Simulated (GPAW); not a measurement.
# Cost against accuracy in the optics of Ba2HN, part 2 of 2

Settings are changed, step by step, from a base run on Ba2HN.

GPAW 26.7.0; DFT, LDA, plane-wave PAW (GPAW data sets), scalar-relativistic, RPA, optical limit.

So far, electronic dielectric constant ε∞, mean over x, y and z (by symmetry where fewer were run): step 4 (dielectric function, RPA) 6.93.

**8. Long-range kernel, α = 0.1 with scissors of 0.5 eV**

A model kernel that shifts strength to the edge, as excitons do.

This step: DFT, LDA, plane-wave PAW (GPAW data sets), scalar-relativistic, linear-response TDDFT with the long-range kernel, α = 0.1, optical limit (GPAW 26.7.0).

df.py reads:

```python
from gpaw.response.df import DielectricFunction

df = DielectricFunction('full.gpw', frequencies={'type': 'nonlinear', 'domega0': 0.03, 'omega2': 8},
                        ecut=30,
                        eta=0.1,
                        nbands=59,
                        eshift=0.5,
                        txt='df.txt')
for direction in ['x']:
    df.get_dielectric_function(xc='LR0.1', direction=direction, filename=f'df_{direction}.csv')
```

Started as:

```console
> OMP_NUM_THREADS=1 python df.py
```

Numbers of over 12 decimals in the logs are rounded to 6 here.

Log:

```text
Using integrator: PointIntegrator
NonLinearFrequencyDescriptor(from 0.000 to 58.017 eV, 484 points)
Nonperiodic BCs:  [False False False]
Using integrator: PointIntegrator
NonLinearFrequencyDescriptor(from 0.000 to 58.017 eV, 484 points)
Nonperiodic BCs:  [False False False]

Calculating chi0 body with:
    Ground state adapter containing:
    Number of spins: 1
    Number of kpoints: 1000
    Number of irreducible kpoints: 116
    Number of completely occupied states: 13
    Number of partially occupied states: 13

    Linear response parametrization:
    q_c: [0.0, 0.0, 0.0]
[...]
Calculating chi0 optical extensions with:
    Ground state adapter containing:
    Number of spins: 1
    Number of kpoints: 1000
    Number of irreducible kpoints: 116
    Number of completely occupied states: 13
    Number of partially occupied states: 13

    Linear response parametrization:
    Number of frequency points: 484
    Planewave cutoff: 30.0
    Number of bands: 59
    Number of planewaves: 37
    Broadening (eta): 0.1
Integrating chi0 head and wings.

Symmetries of q_c:
    Direct symmetries (Uq -> q): 12
    Indirect symmetries (TUq -> q): 0
In total 12 allowed symmetries.

116 groups of equivalent kpoints. 88.4% reduction.

Integral kind: spectral function wings
```

The job ended after 3.5 min (1 thread of Arm Neoverse V1, shared host; peak memory 0.41 GiB).

Numbers from this step:

| Property | Result |
| --- | --- |
| electronic dielectric constant ε∞ along x | 6.677 |
| main peak of Im epsilon, first axis | 3.474 eV |

The Im ε has structure finer than the step of the table below, so its rows give means over 1 eV, whole bins alone (the curve runs from 0 to 26.6 eV). Peaks (eV: height): base run 3.0: 7.11, 3.5: 6.02, 4.8: 6.03, 13.7: 1.54; long-range kernel, α = 0.1 with scissors of 0.5 eV 3.5: 7.53, 4.0: 6.30, 5.3: 6.15.

The runs together. Table of Im ε by photon energy; means over each step:

| photon energy (eV) | base run | long-range kernel, α = 0.1 with scissors of 0.5 eV |
| --- | --- | --- |
| 1 | 0.472 | 0.128 |
| 2 | 4.27 | 2.18 |
| 3 | 6.16 | 6.64 |
| 4 | 5.03 | 5.96 |
| 5 | 5.16 | 5.20 |
| 6 | 3.99 | 4.43 |
| 7 | 2.97 | 3.33 |
| 8 | 2.70 | 2.92 |
| 9 | 1.68 | 2.16 |
| 10 | 1.07 | 1.28 |
| 11 | 0.802 | 0.938 |
| 12 | 0.704 | 0.716 |
| 13 | 0.868 | 0.699 |
| 14 | 1.40 | 1.28 |
| 15 | 1.22 | 1.21 |
| 16 | 1.25 | 1.32 |
| 17 | 1.13 | 1.20 |
| 18 | 1.04 | 1.07 |
| 19 | 1.04 | 1.04 |
| 20 | 1.05 | 1.04 |
| 21 | 1.14 | 1.07 |
| 22 | 1.36 | 1.33 |
| 23 | 0.908 | 1.13 |
| 24 | 0.643 | 0.719 |
| 25 | 0.529 | 0.596 |
| 26 | 0.468 | 0.472 |

ε∞ along x goes from 7.16 to 6.68, at about the same cost with the bands' step included (this step alone took 3.5 min, against 3.3 min). Kernel and scissors change together here, so their effects are mixed. The two runs hold different numbers of directions, so their times don't compare closely.

**9. Coarser mesh, 4×4×4**

The spectrum is a sum over the zone, so the mesh is the first thing to converge.

This step: DFT, LDA, plane-wave PAW (GPAW data sets), scalar-relativistic, bands at fixed density (GPAW 26.7.0).

nscf.py reads:

```python
from ase.dft.bandgap import bandgap
from gpaw import GPAW, FermiDirac

calc = GPAW('gs.gpw').fixed_density(kpts={'size': (4, 4, 4), 'gamma': True}, nbands=65, convergence={'bands': 59},
                                    occupations=FermiDirac(0.001), txt='nscf.txt')
print('gap (eV)', bandgap(calc, output=None)[0])
print('direct gap (eV)', bandgap(calc, direct=True, output=None)[0])
print('top band over the Fermi level (eV)', min(calc.get_eigenvalues(kpt=k)[58] for k in range(len(calc.get_ibz_k_points()))) - calc.get_fermi_level())
calc.write('full.gpw', mode='all')
```

Started as:

```console
> OMP_NUM_THREADS=1 python nscf.py
```

Log:

```text
Diagonalizing LCAO Hamiltonian
Converting LCAO to pw mode
convergence criteria:
- Maximum integral of absolute [eigenst]ate change: 4e-08 eV^2 / valence electron
maximum number of iterations: 150

SCF iterations
|iter     |      energy | eigst |  dens |
|iter:   1||             | +3.76 |       |
|iter:   2||             | +2.52 |       |
|iter:   3||             | +1.45 |       |
[...]
|iter:  12||             | -6.83 |       |
|iter:  13||             | -7.21 |       |
|iter:  14||             | -7.50c|       |
SCF steps: 14
  __  _  _
 | _ |_)|_||  |
 |__||  | ||/\| - 26.7.0

Versions:
  Python: 3.12.14
  ASE:    3.29.0
  Numpy:  2.5.5
  Scipy:  1.18.1
  Libxc:  7.0.0

Input parameters:
  mode=PW(ecut=500.0),
  convergence={'bands': 59},
  gpts=array([40, 40, 40]),
  kpts=MonkhorstPack(size=(4, 4, 4), gamma=True),
  maxiter=150,
  nbands=65,
  occupations=Occupations(name='fermi-dirac', width=0.001, fixmagmom=False),
  parallel={},
  xc=XC(name='LDA')

--- standard output ---
gap (eV) 0.921930
direct gap (eV) 1.276211
top band over the Fermi level (eV) 27.483426
```

It took 2 min on 1 thread; peak memory 0.29 GiB.

Read-outs, printed or worked out from the files:

```
gap on the k-mesh      : 0.9219 eV
direct gap on the mesh : 1.276 eV
```

Against step 3 (now k-mesh 4×4×4), the gap on the k-mesh goes from 0.96 to 0.92 eV.

**10. Dielectric function on the coarser mesh, 4×4×4**

A change of the response mesh tests the sum over the zone.

This step: DFT, LDA, plane-wave PAW (GPAW data sets), scalar-relativistic, RPA, optical limit (GPAW 26.7.0).

df.py reads:

```python
from gpaw.response.df import DielectricFunction

df = DielectricFunction('full.gpw', frequencies={'type': 'nonlinear', 'domega0': 0.03, 'omega2': 8},
                        ecut=30,
                        eta=0.1,
                        nbands=59,
                        txt='df.txt')
for direction in ['x']:
    df.get_dielectric_function(xc='RPA', direction=direction, filename=f'df_{direction}.csv')
```

Started as:

```console
> OMP_NUM_THREADS=1 python df.py
```

Log:

```text
Using integrator: PointIntegrator
NonLinearFrequencyDescriptor(from 0.000 to 57.539 eV, 483 points)
Nonperiodic BCs:  [False False False]
Using integrator: PointIntegrator
NonLinearFrequencyDescriptor(from 0.000 to 57.539 eV, 483 points)
Nonperiodic BCs:  [False False False]

Calculating chi0 body with:
    Ground state adapter containing:
    Number of spins: 1
    Number of kpoints: 64
    Number of irreducible kpoints: 13
    Number of completely occupied states: 13
    Number of partially occupied states: 13

    Linear response parametrization:
    q_c: [0.0, 0.0, 0.0]
[...]
Calculating chi0 optical extensions with:
    Ground state adapter containing:
    Number of spins: 1
    Number of kpoints: 64
    Number of irreducible kpoints: 13
    Number of completely occupied states: 13
    Number of partially occupied states: 13

    Linear response parametrization:
    Number of frequency points: 483
    Planewave cutoff: 30.0
    Number of bands: 59
    Number of planewaves: 37
    Broadening (eta): 0.1
Integrating chi0 head and wings.

Symmetries of q_c:
    Direct symmetries (Uq -> q): 12
    Indirect symmetries (TUq -> q): 0
In total 12 allowed symmetries.

13 groups of equivalent kpoints. 79.6875% reduction.

Integral kind: spectral function wings
```

The job ended after 24 s (1 thread; peak memory 0.38 GiB).

Numbers from this step:

```
electronic dielectric constant ε∞ along x : 7.636
```

The sum runs over mesh points 0.46 Å⁻¹ apart with no interpolation, so peaks are partly noise of the mesh; over so small a direct gap single mesh points weigh heavily, so ε∞, n and their changes from run to run can be far off.

The Im ε has structure finer than the step of the table below, so its rows give means over 0.5 eV, whole bins alone (the curve runs from 0 to 26.6 eV). Peaks (eV: height): base run 2.98: 7.11, 3.51: 6.02, 4.79: 6.03, 13.69: 1.54; dielectric function on the coarser mesh, 4×4×4 2.32: 9.73, 2.94: 11.0, 3.94: 6.63, 4.75: 7.13, 5.37: 6.74.

The runs together. The Im ε by photon energy; means over each step:

| photon energy (eV) | base run | dielectric function on the coarser mesh, 4×4×4 |
| --- | --- | --- |
| 0.5 | 0.0785 | 0.0995 |
| 1.0 | 0.298 | 0.522 |
| 1.5 | 1.79 | 2.16 |
| 2.0 | 4.28 | 5.36 |
| 2.5 | 6.25 | 6.51 |
| 3.0 | 6.39 | 7.93 |
| 3.5 | 5.53 | 4.41 |
| 4.0 | 5.08 | 5.11 |
| 4.5 | 5.04 | 5.09 |
| 5.0 | 5.26 | 4.86 |
| 5.5 | 4.38 | 5.46 |
| 6.0 | 4.04 | 4.43 |
| 6.5 | 3.26 | 2.72 |
| 7.0 | 2.97 | 2.59 |
| 7.5 | 3.00 | 2.74 |
| 8.0 | 2.69 | 2.83 |
| 8.5 | 2.17 | 2.05 |
| 9.0 | 1.71 | 1.84 |
| 9.5 | 1.24 | 1.42 |
| 10.0 | 1.08 | 1.24 |
| 10.5 | 0.981 | 1.09 |
| 11.0 | 0.774 | 0.660 |
| 11.5 | 0.692 | 0.720 |
| 12.0 | 0.736 | 0.757 |
| 12.5 | 0.660 | 0.718 |
| 13.0 | 0.785 | 0.806 |
| 13.5 | 1.37 | 1.28 |
| 14.0 | 1.42 | 1.36 |
| 14.5 | 1.16 | 0.946 |
| 15.0 | 1.22 | 1.21 |
| 15.5 | 1.35 | 1.29 |
| 16.0 | 1.23 | 1.23 |
| 16.5 | 1.22 | 1.13 |
| 17.0 | 1.11 | 1.34 |
| 17.5 | 1.06 | 1.35 |
| 18.0 | 1.05 | 1.07 |
| 18.5 | 1.04 | 1.10 |
| 19.0 | 1.03 | 0.927 |
| 19.5 | 1.04 | 1.06 |
| 20.0 | 1.05 | 1.01 |
| 20.5 | 1.07 | 1.01 |
| 21.0 | 1.10 | 0.973 |
| 21.5 | 1.34 | 1.01 |
| 22.0 | 1.42 | 1.41 |
| 22.5 | 1.14 | 1.39 |
| 23.0 | 0.888 | 1.07 |
| 23.5 | 0.723 | 0.794 |
| 24.0 | 0.634 | 0.638 |
| 24.5 | 0.602 | 0.523 |
| 25.0 | 0.533 | 0.542 |
| 25.5 | 0.465 | 0.523 |
| 26.0 | 0.458 | 0.440 |

ε∞ along x goes from 7.16 to 7.64, in 11 % of the base run's time with the bands' step included (this step alone took 24 s, against 3.3 min). The two runs hold different numbers of directions, so their times don't compare closely.

**11. The ladder**

Missteps, static runs and runs along another axis are left out of this table.

Times include the step that made the bands; memory is that of the last step alone.

Times are for 1 thread of Arm Neoverse V1, shared host. The runs compared:

| no. | run | electronic dielectric constant ε∞ along x | time | memory (GiB) |
| --- | --- | --- | --- | --- |
| 1 | dielectric function, RPA | 7.164 | 23 min | 0.4 |
| 2 | fewer bands | 7.084 | 21 min | 0.38 |
| 3 | broadening, 0.02 eV | 7.170 | 23 min | 0.4 |
| 4 | long-range kernel, α = 0.1 with scissors of 0.5 eV | 6.677 | 23 min | 0.41 |
| 5 | dielectric function on the coarser mesh, 4×4×4 | 7.636 | 2.5 min | 0.38 |

**12. Summary of results**

| Quantity | Value |
| --- | --- |
| electronic dielectric constant ε∞, mean over x, y and z (by symmetry where fewer were run) (RPA) | 6.93 |

ε∞, missteps apart, moves most in “long-range kernel, α = 0.1 with scissors of 0.5 eV, E ∥ x” (-7 %), “dielectric function on the coarser mesh, 4×4×4, E ∥ x” (+7 %) and “fewer bands, E ∥ x” (-1 %). It changes by under 1 % in “broadening, 0.02 eV, E ∥ x”. On the mesh the gap is 0.96 eV and the least direct gap 1.27 eV, so on this mesh the band edges lie at different points. Across the runs of step 11 the electronic dielectric constant ε∞ along x runs from 6.68 (long-range kernel, α = 0.1 with scissors of 0.5 eV) to 7.64 (dielectric function on the coarser mesh, 4×4×4), while the wall time spans a factor of 9.3. In the base spectrum excitons and phonon-assisted transitions are missing; LDA gaps are as a rule too small, which pulls the onset down and ε∞ up. Long-range and bootstrap kernels model the attraction of electron and hole only roughly. Spin-orbit coupling is left out although heavy atoms are present. The curves end at 27 eV, about where the summed bands run out. In the base run the sum runs over mesh points 0.18 Å⁻¹ apart with no interpolation, so peaks are partly noise of the mesh; over so small a direct gap single mesh points weigh heavily, so ε∞, n and their changes from run to run can be far off.

[Machine, clock and banner lines and Python warnings are left out of the logs.]

[Logs are printed without paths, hosts, clocks, repeated set-up lines and the standing remarks that a program may print on its own settings, such as how far it seeks lower states.]

[Hosts, paths, dates, database ids (printed as entryN), source tags and the programs' standing remarks are cut or masked in the printed files.]
